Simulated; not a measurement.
# Charge state 0 of F_O in SnO2 (P4_2/mnm), part 2 of 2

One charge state (0) of a substitutional impurity in SnO2 (P4_2/mnm), run in a cell of 72 host atoms with 1 O taken out and 1 F put in.

Plane-wave PAW DFT, r2SCAN; relaxation and single points of a defect supercell.

So far: The starting structure; Relaxing the atoms, r2SCAN.

In doubt: warnings of the run leave room for a lower electronic state (step 2), so energies may not be the lowest and differences between runs may mislead.

**2. Relaxing the atoms, r2SCAN (continued)**

Level of this step: plane-wave PAW DFT, r2SCAN; relaxation of all atoms of a defect supercell; PAW set soft_1.

The steps of the relaxation:

| step | energy less that of the first step (eV) | largest force component (eV/Å) |
| --- | --- | --- |
| 1 | 0.0000 | 4.3425 |
| 2 | -2.1053 | 0.7863 |
| 3 | -2.4633 | 0.3056 |
| 4 | -2.4737 | 0.0534 |
| 5 | -2.4742 | 0.0156 |

The atoms that moved most (Å, from the sites as typed, ahead of the random displacement, the mean shift of all atoms taken out):

| atom | dx | dy | dz | length |
| --- | --- | --- | --- | --- |
| Sn25 | -0.100 | 0.100 | 0.000 | 0.142 |
| Sn68 | 0.077 | -0.077 | 0.072 | 0.130 |
| Sn62 | 0.077 | -0.077 | -0.071 | 0.130 |
| O27 | -0.051 | 0.051 | 0.000 | 0.072 |
| O51 | 0.028 | -0.028 | 0.054 | 0.067 |
| O39 | 0.028 | -0.028 | -0.054 | 0.066 |
| O30 | 0.013 | -0.023 | 0.029 | 0.039 |
| O35 | 0.023 | -0.013 | -0.028 | 0.039 |

The largest force component ends at 0.0156 eV/Å, within the tolerance of 0.02 eV/Å. The energy fell by 2.47 eV, counted from the randomly displaced start.

Neighbours of F28 at the end:

| atom | distance (Å) |
| --- | --- |
| Sn25 | 2.180 |
| Sn68 | 2.203 |
| Sn62 | 2.203 |
| O45 | 2.600 |
| O30 | 2.865 |
| O35 | 2.865 |
| O36 | 2.867 |
| O29 | 2.867 |
| O71 | 2.891 |
| O12 | 2.891 |
| O18 | 2.893 |
| O65 | 2.893 |

**3. Levels and charges at this geometry**

Defect states can disperse in a cell of this size, so the energy is taken again at a 2×2×2 shifted mesh, on the relaxed structure. This run also reports how far each state near the gap is spread, and the spin density at the nuclei.

The sampling is now a 2×2×2 shifted mesh.

The input, q0_M1.point/input.yaml:

```yaml
crystal:
  checkpoint: "../q0_M1.relax.run"
  host: checkpoint
basis:
  ecutwfc: 500
  xc_grid: 2
hamiltonian:
  xc: r2scan
  pseudopotentials: { kind: paw, paw: { folder: soft_1 } }
kpoints:
  mp_grid: { grid: [2, 2, 2], shift: [0.5, 0.5, 0.5] }
magnetization:
  spin_polarized: true
  initial_magnetization: 1
  spin_locking: { lock_magnetization: hard }
scf:
  occupations: { method: fermi_dirac, width: 0.01 }
  max_iter: 60
output:
  forces: true
  eigenvalues: true
  charged_corrections:
    epsilon: [4.6, 4.6, 4.91]
    static_epsilon: [13.48, 13.48, 10.42]
    defect_position: [0.402971, 0.597029, 0.5]
  eigenstates: { localisation: true }
  populations: true
  efg: {}
checkpoint:
  read: "../q0_M1.relax.run"
  write: "../q0_M1.point.run"
  compress: false
  write_wavefunctions: false
  write_every: 100000
```

The run is started by

```bash
> dft run input.yaml --threads 4 --pin off --max-ram 15073MiB --backend cpu --events-out ev --progress --plain --runs-dir out
```

Numbers of over 12 decimals in the logs are rounded to 6 here.

Output:

```text
[...]
crystal.checkpoint: the structure is that of <dir>, a `relax` run, at its step 5: its result, under r2scan at a charge of 0 e; 72 atoms read, 0 with a starting moment; crystal.structure_sha256 for this input is
Sn: output.efg is read without spin–orbit coupling, which moves field gradients at and beside such atoms by some per cent and up to a factor of two; PAW files take it under magnetization.noncollinear and magnetization.spin_orbit
[...]
Crystal: 72 atoms, lattice volume = 869.415 Å³
Basis set: ecut = 500 eV, 22119 PW (Γ), exchange–correlation on 144×144×144 points (8 copies of the dense FFT grid, shifted against one another)
Bands: 385, of which v1, the nominal top of the filled ones, is band 313 counted from 1 (312 counted from 0)
Symmetry: 1 space group operations
[...]
k-points: 4 of 8 (time reversal used)
[...]
Stability of the state it starts from, as read at its close in the collinear treatment: not read, because the mixer in use, unlike msr1, does not test its closes by its own steps (another_mixer); its run was given moments
Starting moments: Σ|m| = 1 μB on 72 of 72 sites; this step starts from the density that it was given
[...]
SCF iter   8: F=-172471.443098 eV  HF=-172471.443098 eV  |F-HF|=2.64e-8  |Δ(HF+E_count)|=   8.06e-9  Δρ=1.06e-6 (↑9.82e-7 ↓1.06e-6)  dr2=1.75e-8  dr2_τ=2.83e-10  dr2_m=1.29e-10  M=1.000 μB ∫|m|=1.055 μB  ethr=8.85e-12  ⟨swp⟩=3.0  Hψ=6819  notcnv=0
SCF 1 converged in 8 iterations: F = -172471.443098 eV  dr2 = 1.75e-8
[...]
this state was not tested for a lower state beside it, because the mixer in use, unlike msr1, does not test its closes by its own steps (another_mixer; see scf.mixing.algorithm and scf.lower_state_search)
SCF converged after 8 iterations
Magnetization: 1.0000 μB (313.0000 up, 312.0000 down)
Absolute magnetization: 1.0370 μB (∫|ρ↑−ρ↓|, with the PAW one-centre terms)
[...]
Per-site moments (μB) at R_I (Å): [(0.0074759, 0.847729), (0.00670472, 0.847767), (0.00831583, 0.847729), [... 69 left out ...]
Free energy (F): -172471.443098 eV
[...]
Internal energy: -172471.443098 eV  (E = F + TS)
E sigma→0 (E₀):  -172471.443098 eV
Fermi energy:    11.712908 (↑ 12.424092, ↓ 10.251064) eV
[...]
--- Forces (eV/Å), atoms counted from 1 ---
  atom   1  Sn    -0.00036018     0.00098450     0.00164369
  atom   2  Sn    -0.00046631     0.00005742    -0.00016691
  [... 22 atoms left out ...]
  atom  25  Sn     0.01222773    -0.01230747     0.00026753
  [... 2 atoms left out ...]
  atom  28  F     -0.02344572     0.02295290    -0.00132287
  [... 1 atom left out ...]
  atom  30  O     -0.00548723    -0.00046340    -0.02287361
  [... 4 atoms left out ...]
  atom  35  O      0.00054823     0.00506802     0.02029949
  atom  36  O     -0.00550914    -0.00394647    -0.01654389
  [... 8 atoms left out ...]
  atom  45  O      0.01392424    -0.01336798    -0.00113155
  [... 16 atoms left out ...]
  atom  62  Sn     0.00054335    -0.00370353    -0.01373332
  [... 2 atoms left out ...]
  atom  65  O      0.00874863     0.01140551     0.02179847
  [... 2 atoms left out ...]
  atom  68  Sn     0.00341798    -0.00110871     0.01380603
  [... 2 atoms left out ...]
  atom  71  O      0.00653873     0.00529488     0.01868492
  [... 1 atom left out ...]
  max |Σ_I F_I| component: 2.14e-3 eV/Å
--- PAW observables at the nuclei: V_zz in 10²¹ V/m², potentials from the cell's mean, atoms counted from 1 ---
  [... 48 lines on atoms farther from the defect left out ...]
  atom  25  Sn V_zz =    -9.023889   η = 0.8564   by run symmetry: allowed
            electrostatic potential = -8174.847634 V   contact ρ = 1310759.005143 e/Å³   contact ρ_s (e/Å³): all electrons +6.414293, valence +6.275043
  [... 4 lines on atoms farther from the defect left out ...]
  atom  28  F  V_zz =    -9.400069   η = 0.2839   by run symmetry: allowed
[...]
atom  30  O  V_zz =   -10.383407   η = 0.1533   by run symmetry: allowed
[...]
atom  35  O  V_zz =   -10.383596   η = 0.1529   by run symmetry: allowed
[...]
atom  36  O  V_zz =   -10.386304   η = 0.1446   by run symmetry: allowed
[...]
atom  45  O  V_zz =   -11.329583   η = 0.0541   by run symmetry: allowed
[...]
atom  62  Sn V_zz =   +13.009221   η = 0.0650   by run symmetry: allowed
[...]
atom  65  O  V_zz =   -10.627066   η = 0.2824   by run symmetry: allowed
[...]
atom  68  Sn V_zz =   +12.994371   η = 0.0658   by run symmetry: allowed
[...]
atom  71  O  V_zz =   -10.626001   η = 0.2828   by run symmetry: allowed
[...]
--- Band table (eV; the first three rows and the last of 8) ---
[...]
[... further k-points left out ...]
--- Löwdin populations: 72 sites ---
  site symbol       q [e]    m [muB]
     0     Sn     12.1640     0.0243
     1     Sn     12.1564     0.0221
  [... 22 atoms left out ...]
    24     Sn     12.1439     0.0313
  [... 2 atoms left out ...]
    27      F      7.5007     0.0038
  [... 1 atom left out ...]
    29      O      6.8603     0.0090
  [... 4 atoms left out ...]
    34      O      6.8603     0.0090
    35      O      6.8603     0.0090
  [... 8 atoms left out ...]
    44      O      6.8527     0.0115
  [... 16 atoms left out ...]
    61     Sn     12.1470     0.0368
  [... 2 atoms left out ...]
    64      O      6.8619     0.0090
  [... 2 atoms left out ...]
    67     Sn     12.1469     0.0367
  [... 2 atoms left out ...]
    70      O      6.8619     0.0090
  [... 1 atom left out ...]
  spilling = 0.004975 (of n_electrons = 625.000000)
```

Run time: 6 min. Hardware: 4 threads of Arm Neoverse V2, shared host; peak memory 8 GiB.

The column dr2 measures how far the density is from self-consistency, as an energy; F and HF (Harris–Foulkes) agree once it is small.

Under r2SCAN at a 2×2×2 shifted mesh the largest force component on this structure is 0.02 eV/Å.

From eigenstates.tsv, first k-point; energies on the run's zero. The participation number counts the atoms that a state is spread over, of 72; bands count from 0.

| spin | band | energy (eV) | occupation | participation | largest share on | share |
| --- | --- | --- | --- | --- | --- | --- |
| down | 306 | 8.331 | 1.00 | 31.2 | O47 | 0.06 |
| down | 307 | 8.368 | 1.00 | 30.1 | O17 | 0.06 |
| down | 308 | 8.433 | 1.00 | 30.2 | O60 | 0.06 |
| down | 309 | 8.443 | 1.00 | 29.6 | O41 | 0.07 |
| down | 310 | 8.454 | 1.00 | 36.5 | O15 | 0.05 |
| down | 311 | 8.764 | 1.00 | 44.8 | O3 | 0.03 |
| down | 312 | 11.745 | 0.00 | 68.9 | Sn62 | 0.02 |
| down | 313 | 13.206 | 0.00 | 44.0 | Sn62 | 0.06 |
| down | 314 | 13.294 | 0.00 | 47.3 | Sn25 | 0.05 |
| down | 315 | 13.488 | 0.00 | 65.7 | Sn62 | 0.03 |
| down | 316 | 14.048 | 0.00 | 61.3 | Sn7 | 0.03 |
| up | 307 | 8.350 | 1.00 | 30.0 | O17 | 0.06 |
| up | 308 | 8.415 | 1.00 | 30.2 | O60 | 0.06 |
| up | 309 | 8.425 | 1.00 | 29.6 | O41 | 0.07 |
| up | 310 | 8.436 | 1.00 | 36.8 | O15 | 0.05 |
| up | 311 | 8.745 | 1.00 | 44.8 | O3 | 0.03 |
| up | 312 | 11.695 | 1.00 | 68.8 | Sn62 | 0.02 |
| up | 313 | 13.154 | 0.00 | 43.6 | Sn62 | 0.06 |
| up | 314 | 13.249 | 0.00 | 47.1 | Sn25 | 0.05 |
| up | 315 | 13.441 | 0.00 | 65.3 | Sn62 | 0.03 |
| up | 316 | 14.002 | 0.00 | 61.2 | Sn7 | 0.03 |
| up | 317 | 14.217 | 0.00 | 39.3 | Sn62 | 0.07 |

Under r2SCAN at the first k-point of a 2×2×2 shifted mesh, the highest filled state is spin up, spread over 69 of 72 atoms, and the lowest empty one, 0.05 eV above it, is spin down, spread over 69 of 72 atoms.

Valence electrons by atom (Löwdin), nearest atoms first, with the excess over far atoms of the same element, which can also hold differences between inequivalent host sites (the log counts sites from 0):

| atom | distance from the centre (Å) | electrons | excess |
| --- | --- | --- | --- |
| F28 | 0.02 | 7.501 | - |
| Sn62 | 2.19 | 12.147 | -0.011 |
| Sn68 | 2.19 | 12.147 | -0.011 |
| Sn25 | 2.20 | 12.144 | -0.014 |
| O45 | 2.58 | 6.853 | -0.011 |
| O30 | 2.88 | 6.860 | -0.004 |
| O71 | 2.88 | 6.862 | -0.002 |
| O35 | 2.88 | 6.860 | -0.004 |

The atoms' spheres hold 0.58 of the 1 μB, none over 0.02 μB.

Isotropic hyperfine couplings from the contact spin densities (Fermi contact term with core polarisation, no dipolar part), the largest:

| atom | isotope | distance from the centre (Å) | contact spin density (e/Å³) | A (MHz) |
| --- | --- | --- | --- | --- |
| Sn62 | 119Sn | 2.19 | 7.67 | -1905.8 |
| Sn68 | 119Sn | 2.19 | 7.67 | -1905.3 |
| Sn25 | 119Sn | 2.20 | 6.41 | -1593.2 |
| Sn19 | 119Sn | 3.79 | 5.54 | -1374.8 |
| Sn31 | 119Sn | 3.80 | 5.53 | -1374.6 |
| Sn56 | 119Sn | 4.97 | 5.42 | -1346.5 |
| Sn7 | 119Sn | 3.62 | 5.28 | -1310.9 |
| Sn61 | 119Sn | 3.61 | 5.28 | -1310.8 |
| Sn43 | 119Sn | 4.67 | 5.24 | -1300.5 |
| Sn55 | 119Sn | 4.82 | 5.19 | -1288.9 |

From the caveats of place-levels on the r2SCAN run of this state at a 2×2×2 shifted mesh, each cut to its opening words:

- charge 0 (1 μB): a band-filling correction moves a carrier to the host's band edge, which changes its energy by -0.806 eV
- charge 0 (1 μB): its displacements don't fall off away from the defect: farther atoms stand 0.027 Å off the host's places
- charge 0 (1 μB): flagged: stability check not made

**4. Summary of results**

```yaml
charge: 0
total_moment: 1.00 μB, locked in the input
energy_gained_in_the_first_finished_relaxation_of_this_state_as_set_up: 2.47 eV, from the randomly displaced start
largest_displacement_from_the_ideal_sites: 0.14 Å
neighbours_of_f28: Sn 2.18, Sn 2.20, Sn 2.20, O 2.60, O 2.86, O 2.86, O 2.87, O 2.87, O 2.89, O 2.89, O 2.89, O 2.89 Å
move_of_f28_off_its_site: 0.02 Å
highest_filled_state_at_the_first_k_point: spin up, spread over 69 of 72 atoms
lowest_empty_state_at_the_first_k_point: 0.05 eV above it, spin down, spread over 69 of 72 atoms
```

At charge 0 the cell relaxes by 2.47 eV from its start (a figure that depends in part on that start) in its first finished relaxation; after the last one (r2SCAN) atoms stand up to 0.14 Å from the ideal sites; at the first k-point the highest filled state is spread over 69 of 72 atoms and the lowest empty one lies 0.05 eV above it. place-levels (r2SCAN) holds charge 0 at 1 μB, and puts (+1/0) at 1.81 eV (with band filling) (no change of the lowest state) and (0/−1) at 1.80 eV (with band filling) (no change of the lowest state) above the valence top, with a gap of 1.80 eV. The energy fell by 2.474 eV from the randomly displaced start; against the sites as typed, Sn25 ends farthest off, by 0.14 Å, once the mean shift is taken out. Under r2SCAN at a 2×2×2 shifted mesh, the place-levels run that reads this state adds a band-filling term of -0.81 eV, which it does where it finds carriers beyond a band edge of the host. Under r2SCAN the spin or a carrier reads as spread out; as far as it is, those hyperfine couplings shrink as the cell grows and aren't those of a centre alone. What this leaves open: r2SCAN makes the gap too small and tends to spread out bound carriers; spin–orbit coupling, which can matter with heavy atoms, is left out.

[Logs are printed without paths, hosts, clocks, repeated set-up lines and the standing remarks that a program may print on its own settings, such as how far it seeks lower states.]

[Hosts, paths, dates, database ids (printed as entryN), source tags and the programs' standing remarks are cut or masked in the printed files.]

[A defect's name tells the site on which it was built; relaxed atoms can leave that site.]

[For some hosts the program warned that the k-mesh of the response run may be too coarse for force constants and the static dielectric constant; such warnings are not shown here.]
